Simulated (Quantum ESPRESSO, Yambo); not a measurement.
Two runs on PbSe (Clausthalite).

The structure is cubic, space group Fm-3m (No. 225). The conventional cell has a = 6.121 Å, b = 6.121 Å, c = 6.121 Å, α = 90.00°, β = 90.00°, γ = 90.00°. Nearest to Pb lie 6 Se at 3.06 Å. Se has 6 Pb at 3.06 Å nearest. Farther neighbours and most contacts between anions are not listed.

```xyz
2
Lattice="0.0000 3.0607 3.0607 3.0606 0.0000 3.0606 3.0606 3.0607 0.0000" Properties=species:S:1:pos:R:3 pbc="T T T"
Pb    0.0000    0.0000    0.0000
Se    3.0606    3.0606    3.0606
```

The cell and positions come from the Crystallography Open Database and are kept as given unless a step says otherwise. Spin-orbit coupling is left out unless a run names it.

The first (Yambo, G0W0 on PBE, norm-conserving files, 4×4×4 mesh, 173 bands, screening to 210.9 eV, Godby-Needs plasmon pole) moved the gap on the mesh from 0.30 eV to 0.38 eV.

Question: What gap does the second give (Yambo, one-shot Hartree-Fock on PBE, norm-conserving files, 4×4×4 mesh, 173 bands, static)?

4.36 eV, that is +3.98 eV from the first. Without screening, exchange opens the gap far too much.

The 4×4×4 mesh is coarse for this cell, which bears on the long-range parts of exchange and screening.

Where an edge is built on 6p states of lead, bismuth or thallium, scalar-relativistic gaps usually stand too wide, by a few tenths to over one eV.

Wall times in the study that this comes from, which may hold more runs than are used here (PbSe, 2 atoms, cutoff 104 Ry), all on 8 MPI ranks of Arm Neoverse V2, shared host:

| program | run | level | k-mesh | bands | wall time |
| --- | --- | --- | --- | --- | --- |
| Quantum ESPRESSO's pw.x | SCF | PBE | 6×6×6 | – | 9.7 s |
| Quantum ESPRESSO's pw.x | states at fixed density | PBE | 4×4×4 | 391 | 56 s |

Each time is that of one step. Some steps read the files of earlier runs, which need not all be listed here.

[Paths, hosts, dates, memory and timing lines, banners, echoed tables and standing remarks are left out of the program output.]

[Logs are printed without paths, hosts, clocks, repeated set-up lines and the standing remarks that a program may print on its own settings, such as how far it seeks lower states.]

[Runs of the session that timed out or met a known fault of the program may be left out.]

[Hosts, paths, dates, database ids (printed as entryN), source tags and the programs' standing remarks are cut or masked in the printed files.]

[This study's Quantum ESPRESSO runs used version 7.5.]
